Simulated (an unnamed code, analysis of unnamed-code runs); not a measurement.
**The vacancy V_H (site 1) in BeH2 (Ibam) at charge +1**

Wanted: the geometry of V_H (site 1) at charge +1 in BeH2 (Ibam), and the states that it brings. We take a cell of 108 host atoms with 1 H taken out.

Main program and level: unnamed code; plane-wave PAW DFT, PBEsol; relaxation and single points of a defect supercell at fixed charge in a uniform background.

**1. Set-up**

The cell holds 107 atoms: 36 Be and 71 H. Cell: a = 11.852 Å, b = 9.625 Å, c = 7.538 Å, α = 90.0°, β = 90.0°, γ = 66.9°. It derives from BeH2 (space group Ibam). Nearest the centre at fractional (0.610, 0.479, 0.154): Be16 at 1.43 Å, Be4 at 1.44 Å, H45 at 2.13 Å, H57 at 2.32 Å, H78 at 2.33 Å, H70 at 2.38 Å, H105 at 2.41 Å, H88 at 2.48 Å. The cell carries charge +1.

Known beforehand: the electronic dielectric constant, (3.63, 3.74, 3.59), and the static one, (4.37, 5.16, 5.26), from a response run on this crystal (DFPT, PBEsol) at that run's own cell.

The cell's shortest repeat is 7.5 Å.

**2. Geometry, PBEsol**

Each atom starts 0.03 Å or so off its site in a random direction. Forces are taken at the zone centre alone. The cell holds 1 electron fewer than the neutral one, with a uniform background that keeps it neutral on the whole.

File qp1.relax_smeared/input.yaml:

```yaml
crystal:
  lattice:
    - [7.9866523, 8.75735955, 0.0]
    - [-3.99332615, 8.75735955, 0.0]
    - [0.0, 0.0, 7.53777216]
  atoms:
    - { symbol: Be, position: [0.16666667, 0.33333333, 0.75] }
    - { symbol: Be, position: [0.16666667, 0.83333333, 0.25] }
    - { symbol: Be, position: [0.5, 0.0, 0.75] }
[... 1 atom line left out ...]
    - { symbol: Be, position: [0.83333333, 0.16666667, 0.25] }
    - { symbol: Be, position: [0.83333333, 0.66666667, 0.75] }
[... 4 atom lines left out ...]
    - { symbol: Be, position: [0.83333333, 0.16666667, 0.75] }
    - { symbol: Be, position: [0.83333333, 0.66666667, 0.25] }
    - { symbol: Be, position: [0.26227292, 0.40582058, 0.5] }
[... 3 atom lines left out ...]
    - { symbol: Be, position: [0.92893959, 0.23915391, 0.0] }
    - { symbol: Be, position: [0.92893959, 0.73915391, 0.5] }
[... 3 atom lines left out ...]
    - { symbol: Be, position: [0.51645608, 0.65163742, 0.5] }
    - { symbol: Be, position: [0.84978941, 0.31830409, 0.5] }
    - { symbol: Be, position: [0.84978941, 0.81830409, 0.0] }
[... 3 atom lines left out ...]
    - { symbol: Be, position: [0.48354392, 0.84836258, 0.0] }
    - { symbol: Be, position: [0.81687726, 0.01502924, 0.5] }
[... 1 atom line left out ...]
    - { symbol: Be, position: [0.07106041, 0.26084609, 0.5] }
[... 2 atom lines left out ...]
    - { symbol: Be, position: [0.40439374, 0.92751276, 0.5] }
[... 1 atom line left out ...]
    - { symbol: Be, position: [0.73772708, 0.59417942, 0.5] }
    - { symbol: H, position: [0.21702854, 0.19342078, 0.15399535] }
[... 2 atom lines left out ...]
    - { symbol: H, position: [0.55036187, 0.86008745, 0.15399535] }
    - { symbol: H, position: [0.88369521, 0.02675411, 0.65399535] }
[... 1 atom line left out ...]
    - { symbol: H, position: [0.21702854, 0.19342078, 0.84600465] }
[... 2 atom lines left out ...]
    - { symbol: H, position: [0.55036187, 0.86008745, 0.84600465] }
    - { symbol: H, position: [0.88369521, 0.02675411, 0.34600465] }
[... 1 atom line left out ...]
    - { symbol: H, position: [0.05660434, 0.35384498, 0.34600465] }
[... 3 atom lines left out ...]
    - { symbol: H, position: [0.72327101, 0.18717831, 0.84600465] }
    - { symbol: H, position: [0.72327101, 0.68717831, 0.34600465] }
    - { symbol: H, position: [0.27672899, 0.31282169, 0.34600465] }
[... 2 atom lines left out ...]
    - { symbol: H, position: [0.61006233, 0.97948835, 0.34600465] }
[... 3 atom lines left out ...]
    - { symbol: H, position: [0.3071269, 0.87314396, 0.5] }
[... 1 atom line left out ...]
    - { symbol: H, position: [0.64046023, 0.53981063, 0.5] }
    - { symbol: H, position: [0.97379356, 0.2064773, 0.5] }
[... 5 atom lines left out ...]
    - { symbol: H, position: [0.81305368, 0.36721718, 0.0] }
    - { symbol: H, position: [0.81305368, 0.86721718, 0.5] }
[... 3 atom lines left out ...]
    - { symbol: H, position: [0.35953977, 0.96018937, 0.0] }
[... 1 atom line left out ...]
    - { symbol: H, position: [0.6928731, 0.62685604, 0.0] }
    - { symbol: H, position: [0.18694632, 0.13278282, 0.5] }
[... 2 atom lines left out ...]
    - { symbol: H, position: [0.52027966, 0.79944949, 0.5] }
    - { symbol: H, position: [0.85361299, 0.46611615, 0.5] }
    - { symbol: H, position: [0.85361299, 0.96611615, 0.0] }
[... 4 atom lines left out ...]
    - { symbol: H, position: [0.72327101, 0.18717831, 0.15399535] }
    - { symbol: H, position: [0.72327101, 0.68717831, 0.65399535] }
[... 2 atom lines left out ...]
    - { symbol: H, position: [0.61006233, 0.47948835, 0.15399535] }
[... 1 atom line left out ...]
    - { symbol: H, position: [0.94339566, 0.14615502, 0.15399535] }
[... 4 atom lines left out ...]
    - { symbol: H, position: [0.44963813, 0.63991255, 0.65399535] }
    - { symbol: H, position: [0.78297146, 0.30657922, 0.65399535] }
[... 4 atom lines left out ...]
    - { symbol: H, position: [0.44963813, 0.63991255, 0.34600465] }
    - { symbol: H, position: [0.78297146, 0.30657922, 0.34600465] }
    - { symbol: H, position: [0.78297146, 0.80657922, 0.84600465] }
  supercell: [1, 1, 1]
  defects: [{ vacancy: 92 }]
total_charge: 1
basis:
  ecutwfc: 420
  xc_grid: 2
hamiltonian:
  xc: pbesol
kpoints:
  mp_grid: { grid: [1, 1, 1] }
scf:
  occupations: { method: fermi_dirac, width: 0.01 }
  max_iter: 100
output:
  forces: true
  charged_corrections: { epsilon: [3.63, 3.74, 3.59], static_epsilon: [4.37, 5.16, 5.26] }
relax:
  f_tol: 0.01
  max_steps: 80
  random_displacement: { amplitude: 0.03, seed: 7 }
checkpoint:
  write: "../qp1.relax_smeared.run"
  compress: false
  write_wavefunctions: true
  write_every: 100000
```

Launch:

```sh
dft run input.yaml --threads 4 --pin off --max-ram 7536MiB --backend cpu --events-out ev --progress --plain --runs-dir out
```

Numbers of over 12 decimals in the logs are rounded to 6 here.

Log:

```text
[... repeated set-up lines and file paths are left out, and long positions are rounded to six places ...]
Engine: dft, aarch64-unknown-linux-gnu
Pseudopotentials: kind: paw
Pseudopotential: Be, paw, valence charge 2, recommended cutoff 420 eV (normal), Be.paw
Pseudopotential: H, paw, valence charge 1, recommended cutoff 420 eV (normal), H.paw
Functional definition: PBEsol
  exchange = pbesol_x
  correlation = pbesol_c
Crystal: 107 atoms, lattice volume = 790.810 Å³
Basis set: ecut = 420 eV, 15479 PW (Γ), exchange–correlation on 160×144×108 points (8 copies of the dense FFT grid, shifted against one another)
Bands: 178, of which v1, the nominal top of the filled ones, is band 71 counted from 1 (70 counted from 0)
Symmetry: 1 space group operations
k-points: 1
Non-local potential: Be, projectors of the file, l = 0: 2, l = 1: 2, l = 2: 1
Non-local potential: H, projectors of the file, l = 0: 2, l = 1: 1
PAW form: soft (Blöchl's): semilocal exchange-correlation on the pseudo side does not see the compensation charge
PAW frozen core: Be, regenerated for the run's functional, and the local potential with it (the file was generated under x = pbe(κ = 0.804, μ = 0.219515), c = pbe(β = 0.066725))
PAW one-centre angular grid: Be, 110 points (default); XC on 64 Gauss nodes
PAW one-centre angular grid: H, 110 points (default); XC on 64 Gauss nodes
Initial density: superposition of atomic densities (neutral atoms scaled as one to the charged cell's electrons: chi_scale 0, normalization atom), corrected by the library's trained network
Initial wavefunctions: pseudopotential atomic-orbital guess
Functional: x = pbesol(κ = 0.804, μ = 0.123457), c = pbesol(β = 0.046)
SCF iter   1: F=—  HF=-4366.123186 eV  |F-HF|=—  |Δ(HF+E_count)|=         —  Δρ=8.91e-3  dr2=1.21e0  ethr=1.77e-3  ⟨swp⟩=8.0  Hψ=1094  notcnv=0  defer=31
preconditioner: auto → Resta (q_TF=auto, 2.049 Å⁻¹)  ε∞=2.8  [insulator: Δε(μ)=2.267 eV  Ē_g=11.852 eV  σ=0.010 eV  W_gap=1.00  n_scr=116 (ndim 8)  ℏωp=15.7 eV  f_vac=0.000  D(μ)=0.00/eV (n_scr^D=0)  ε∞_Penn≈2.8]
SCF iter   2: F=—  HF=-4365.841048 eV  |F-HF|=—  |Δ(HF+E_count)|=   2.82e-1  Δρ=4.69e-3  dr2=2.51e-1  ethr=8.50e-4  ⟨swp⟩=2.0  Hψ=206  notcnv=0  defer=61
SCF iter   3: F=—  HF=-4365.787193 eV  |F-HF|=—  |Δ(HF+E_count)|=   5.39e-2  Δρ=8.24e-4  dr2=7.50e-3  ethr=1.76e-4  ⟨swp⟩=2.0  Hψ=122  notcnv=0  defer=103
SCF iter   4: F=—  HF=-4365.789408 eV  |F-HF|=—  |Δ(HF+E_count)|=   2.22e-3  Δρ=1.66e-4  dr2=2.71e-4  ethr=5.28e-6  ⟨swp⟩=2.0  Hψ=146  notcnv=0  defer=103
SCF iter   5: F=—  HF=-4365.789568 eV  |F-HF|=—  |Δ(HF+E_count)|=   1.60e-4  Δρ=3.12e-5  dr2=1.48e-5  ethr=1.91e-7  ⟨swp⟩=2.0  Hψ=250  notcnv=0  defer=103
SCF iter   6: F=-4365.789578 eV  HF=-4365.789578 eV  |F-HF|=2.53e-7  |Δ(HF+E_count)|=   9.67e-6  Δρ=8.18e-6  dr2=7.83e-7  ethr=1.76e-9  ⟨swp⟩=4.0  Hψ=377  notcnv=0
SCF 1 converged in 6 iterations: F = -4365.789578 eV  dr2 = 7.83e-7
  greatest PAW one-centre occupation: 0.380 electrons in one spin orbital (limit 2), on the Be atom at site 22 (counted from 0), in its partial waves of l = 0
relax step   1: F+E_penalty+E_count = -4365.78957830 eV  Δ(F+E_penalty+E_count) = +0.000e0 eV  max|allowed force component| = 2.085e0 eV/Å  Δτ_max = 0.0000 Å  (6 SCF iters, dr2 threshold 2.50e-6 eV, accepted)
[... the SCF cycles and remarks between the steps are left out from here to the last step ...]
relax step   2: F+E_penalty+E_count = -4366.92224780 eV  Δ(F+E_penalty+E_count) = -1.133e0 eV  max|allowed force component| = 1.135e0 eV/Å  Δτ_max = 0.1908 Å  (5 SCF iters, dr2 threshold 1.00e-4 eV, accepted)
relax step   3: F+E_penalty+E_count = -4367.52750145 eV  Δ(F+E_penalty+E_count) = -6.053e-1 eV  max|allowed force component| = 5.375e-1 eV/Å  Δτ_max = 0.1948 Å  (6 SCF iters, dr2 threshold 8.06e-5 eV, accepted)
relax step   4: F+E_penalty+E_count = -4367.76775899 eV  Δ(F+E_penalty+E_count) = -2.403e-1 eV  max|allowed force component| = 3.759e-1 eV/Å  Δτ_max = 0.2000 Å  (6 SCF iters, dr2 threshold 6.48e-5 eV, accepted)
relax step   5: F+E_penalty+E_count = -4367.92452059 eV  Δ(F+E_penalty+E_count) = -1.568e-1 eV  max|allowed force component| = 2.293e-1 eV/Å  Δτ_max = 0.1949 Å  (6 SCF iters, dr2 threshold 3.17e-5 eV, accepted)
relax step   6: F+E_penalty+E_count = -4367.98441305 eV  Δ(F+E_penalty+E_count) = -5.989e-2 eV  max|allowed force component| = 1.259e-1 eV/Å  Δτ_max = 0.2000 Å  (6 SCF iters, dr2 threshold 1.96e-5 eV, accepted)
relax step   7: F+E_penalty+E_count = -4368.00199866 eV  Δ(F+E_penalty+E_count) = -1.759e-2 eV  max|allowed force component| = 8.455e-2 eV/Å  Δτ_max = 0.0834 Å  (5 SCF iters, dr2 threshold 4.78e-6 eV, accepted)
relax step   8: F+E_penalty+E_count = -4367.99555829 eV  Δ(F+E_penalty+E_count) = +6.440e-3 eV  max|allowed force component| = 1.371e-1 eV/Å  Δτ_max = 0.2000 Å  (6 SCF iters, dr2 threshold 2.15e-6 eV, rejected (line search))
relax step   9: F+E_penalty+E_count = -4368.01245752 eV  Δ(F+E_penalty+E_count) = -1.046e-2 eV  max|allowed force component| = 2.941e-2 eV/Å  Δτ_max = 0.0975 Å  (6 SCF iters, accepted)
relax step  10: F+E_penalty+E_count = -4368.01396600 eV  Δ(F+E_penalty+E_count) = -1.508e-3 eV  max|allowed force component| = 2.154e-2 eV/Å  Δτ_max = 0.0546 Å  (5 SCF iters, dr2 threshold 1.05e-7 eV, accepted)
relax step  11: F+E_penalty+E_count = -4368.01376593 eV  Δ(F+E_penalty+E_count) = +2.001e-4 eV  max|allowed force component| = 3.796e-2 eV/Å  Δτ_max = 0.0573 Å  (5 SCF iters, rejected (line search))
SCF iter   1: F=—  HF=-4368.016258 eV  |F-HF|=—  |Δ(HF+E_count)|=         —  Δρ=9.45e-4  dr2=4.78e-3  ethr=3.22e-5  ⟨swp⟩=5.0  Hψ=500  notcnv=0  defer=92
SCF iter   2: F=—  HF=-4368.015299 eV  |F-HF|=—  |Δ(HF+E_count)|=   9.60e-4  Δρ=4.80e-4  dr2=1.17e-3  ethr=3.36e-6  ⟨swp⟩=1.0  Hψ=205  notcnv=0  defer=102
SCF iter   3: F=—  HF=-4368.015009 eV  |F-HF|=—  |Δ(HF+E_count)|=   2.89e-4  Δρ=2.26e-5  dr2=3.85e-6  ethr=8.21e-7  ⟨swp⟩=2.0  Hψ=137  notcnv=0  defer=102
SCF iter   4: F=—  HF=-4368.014851 eV  |F-HF|=—  |Δ(HF+E_count)|=   1.59e-4  Δρ=5.15e-6  dr2=2.36e-7  ethr=2.71e-9  ⟨swp⟩=2.0  Hψ=147  notcnv=0  defer=102
SCF iter   5: F=-4368.014851 eV  HF=-4368.014851 eV  |F-HF|=5.12e-9  |Δ(HF+E_count)|=   1.43e-7  Δρ=9.18e-7  dr2=1.02e-8  ethr=7.04e-11  ⟨swp⟩=3.0  Hψ=324  notcnv=0
SCF 12 converged in 5 iterations: F = -4368.014851 eV  dr2 = 1.02e-8
relax step  12: F+E_penalty+E_count = -4368.01485088 eV  Δ(F+E_penalty+E_count) = -8.849e-4 eV  max|allowed force component| = 5.912e-3 eV/Å  Δτ_max = 0.0257 Å  (5 SCF iters, accepted)
NSCF: frozen V_eff on 1 k-points
the band table was solved once a step of the walk had ended and its energy, with any forces and stress, was formed, with the checks that follow a solve (908 applications of the Hamiltonian). They found nothing against the state; [...]
SCF converged after 5 iterations
Free energy (F): -4368.014851 eV
Harris-Foulkes:  -4368.014851 eV  (|F-HF|=5.12e-9)
Internal energy: -4368.014851 eV  (E = F + TS)
E sigma→0 (E₀):  -4368.014851 eV
Fermi energy:    1.365700 eV
--- Per-component energies (eV) ---
  E_band       = -498.254480
  E_kinetic    = 1676.156057
  E_local      = -1546.515597  (includes V_loc(G=0)·N_el)
  E_nonlocal   = 273.887537
  E_hartree    = 361.245764
  E_xc         = -1305.317574
  E_vxc        = -1528.978771  (∫ρ·V_xc dr)
  E_paw        = -2096.424844  (= ΣΔE_a)
  E_vpaw       = -95.203824  (= ΣTr[D̂ρ^β])
  E_aug_tail   = -0.091508  (compensation charges beyond the density's cutoff)
  E_ewald      = -1731.297815
  E_core_change = 0.343128  (= ΣΔE_core)
  E_smearing   = -0.000000  (= −TS)
  E_closure    = 0.000000  (closes the sum)
  E_deformation_potential = 9.050104  (in the stress; not in F)
  Σ components = -4368.014851   (vs F -4368.014851, Δ=0.00e0)
--- Forces (eV/Å), atoms counted from 1 ---
  atom   1  Be    -0.00010606     0.00158766    -0.00062436
  atom   2  Be     0.00094660    -0.00002863     0.00027673
  [... 1 atom left out ...]
  atom   4  Be    -0.00469362     0.00014610    -0.00011597
  [... 11 atoms left out ...]
  atom  16  Be    -0.00032858    -0.00364804    -0.00005766
  [... 28 atoms left out ...]
  atom  45  H      0.00041462     0.00082554    -0.00105940
  [... 11 atoms left out ...]
  atom  57  H      0.00345321     0.00076006     0.00475718
  [... 12 atoms left out ...]
  atom  70  H      0.00249270    -0.00071642     0.00036047
  atom  71  H     -0.00121221     0.00059820    -0.00001089
  [... 6 atoms left out ...]
  atom  78  H      0.00223527     0.00156916     0.00161276
  [... 9 atoms left out ...]
  atom  88  H      0.00223463    -0.00141091     0.00058339
  [... 16 atoms left out ...]
  atom 105  H      0.00214134    -0.00356622     0.00071395
  atom 106  H      0.00036864    -0.00073783    -0.00144531
  [... 1 atom left out ...]
  max |Σ_I F_I| component: 3.30e-5 eV/Å
--- Charged-cell corrections in eV (Makov–Payne, q = +1.000 e, ε = [4.370, 5.160, 5.260]) ---
  F (periodic)     = -4368.014851  (uncorrected; the corrections below are reported, never added to it)
  E_corr1          = +0.426413  (monopole, q²α_M/2ε̄L, of the cell on which ε is isotropic)
  F Makov-Payne    = -4367.588438  (F + E_corr1; no measured alignment; for a localised charge, not one spread in a band: unchecked)
  no potential alignment in this run, which stands beside a crystal: run the host's input off dft write-host-input, and read the two finished runs by dft place-levels (neither reads a slab, a wire or a sheet, whose cell leaves a vacuum)
--- Band table (eV) ---
  k-point 0: bands = ["-8.1930", "-7.2842", "-7.2458", "-7.0076", [... 170 left out ...] "12.5703", "12.6538", "12.7356", "12.7809"]
--- Relaxed structure (12 steps of the walk, 10 accepted, 0 SCFs on fresh bases) ---
  F+E_penalty+E_count = -4368.01485088 eV   max|allowed force component| = 5.912e-3 eV/Å
  atoms:
    - { symbol: Be, position: [0.168142, 0.333553, 0.745060] }
    - { symbol: Be, position: [0.164893, 0.836803, 0.246543] }
    [... 1 atom left out ...]
    - { symbol: Be, position: [0.439595, 0.491608, 0.319288] }
    [... 11 atoms left out ...]
    - { symbol: Be, position: [0.599189, 0.637569, -0.082309] }
    [... 28 atoms left out ...]
    - { symbol: H, position: [0.549144, 0.358699, 0.354328] }
    [... 11 atoms left out ...]
    - { symbol: H, position: [0.615828, 0.495404, 0.841330] }
    [... 12 atoms left out ...]
    - { symbol: H, position: [0.487368, 0.696822, 0.021135] }
    - { symbol: H, position: [0.813163, 0.369789, 0.002323] }
    [... 6 atoms left out ...]
    - { symbol: H, position: [0.699918, 0.630233, 0.023016] }
    [... 9 atoms left out ...]
    - { symbol: H, position: [0.370577, 0.511277, 0.163358] }
    [... 16 atoms left out ...]
    - { symbol: H, position: [0.446262, 0.634681, 0.346636] }
    - { symbol: H, position: [0.780303, 0.308061, 0.348591] }
    [... 1 atom left out ...]
```

The job ended after 37 s (4 threads of Arm Neoverse V1, shared host; peak memory 0.79 GiB; 2.3 min of CPU time).

The steps of the relaxation:

```csv
step,energy less that of the first step (eV),largest force component (eV/Å)
1,0.0000,2.0849
2,-1.1327,1.1353
3,-1.7379,0.5375
4,-1.9782,0.3759
5,-2.1349,0.2293
6,-2.1948,0.1259
7,-2.2124,0.0845
8,-2.2060,0.1371
9,-2.2229,0.0294
10,-2.2244,0.0215
11,-2.2242,0.0380
12,-2.2253,0.0059
```

Relaxation steps 8, 11 were tried and not accepted.

The atoms that moved most (Å, from the sites as typed, ahead of the random displacement, the mean shift of all atoms taken out):

```csv
atom,dx,dy,dz,length
Be4,-0.451,-0.601,0.522,0.915
Be16,-0.233,0.603,-0.620,0.896
H88,-0.119,-0.249,0.071,0.285
Be27,0.216,-0.038,0.141,0.260
H46,0.115,-0.217,0.041,0.249
H52,0.027,0.142,0.146,0.206
H78,0.041,0.093,0.173,0.201
H69,0.083,-0.075,0.163,0.197
```

The largest force component ends at 0.0059 eV/Å, within the tolerance of 0.01 eV/Å. The energy fell by 2.23 eV, counted from the randomly displaced start.

Neighbours of the ideal centre at the end:

```csv
atom,distance (Å)
H45,2.194
H70,2.259
Be16,2.313
H78,2.330
Be4,2.337
H57,2.365
H105,2.415
H71,2.494
H106,2.516
```

(Continued in part 2 of 2.)

[Logs are printed without paths, hosts, clocks, repeated set-up lines and the standing remarks that a program may print on its own settings, such as how far it seeks lower states.]

[Hosts, paths, dates, database ids (printed as entryN), source tags and the programs' standing remarks are cut or masked in the printed files.]

[A defect's name tells the site on which it was built; relaxed atoms can leave that site.]

[For some hosts the program warned that the k-mesh of the response run may be too coarse for force constants and the static dielectric constant; such warnings are not shown here.]
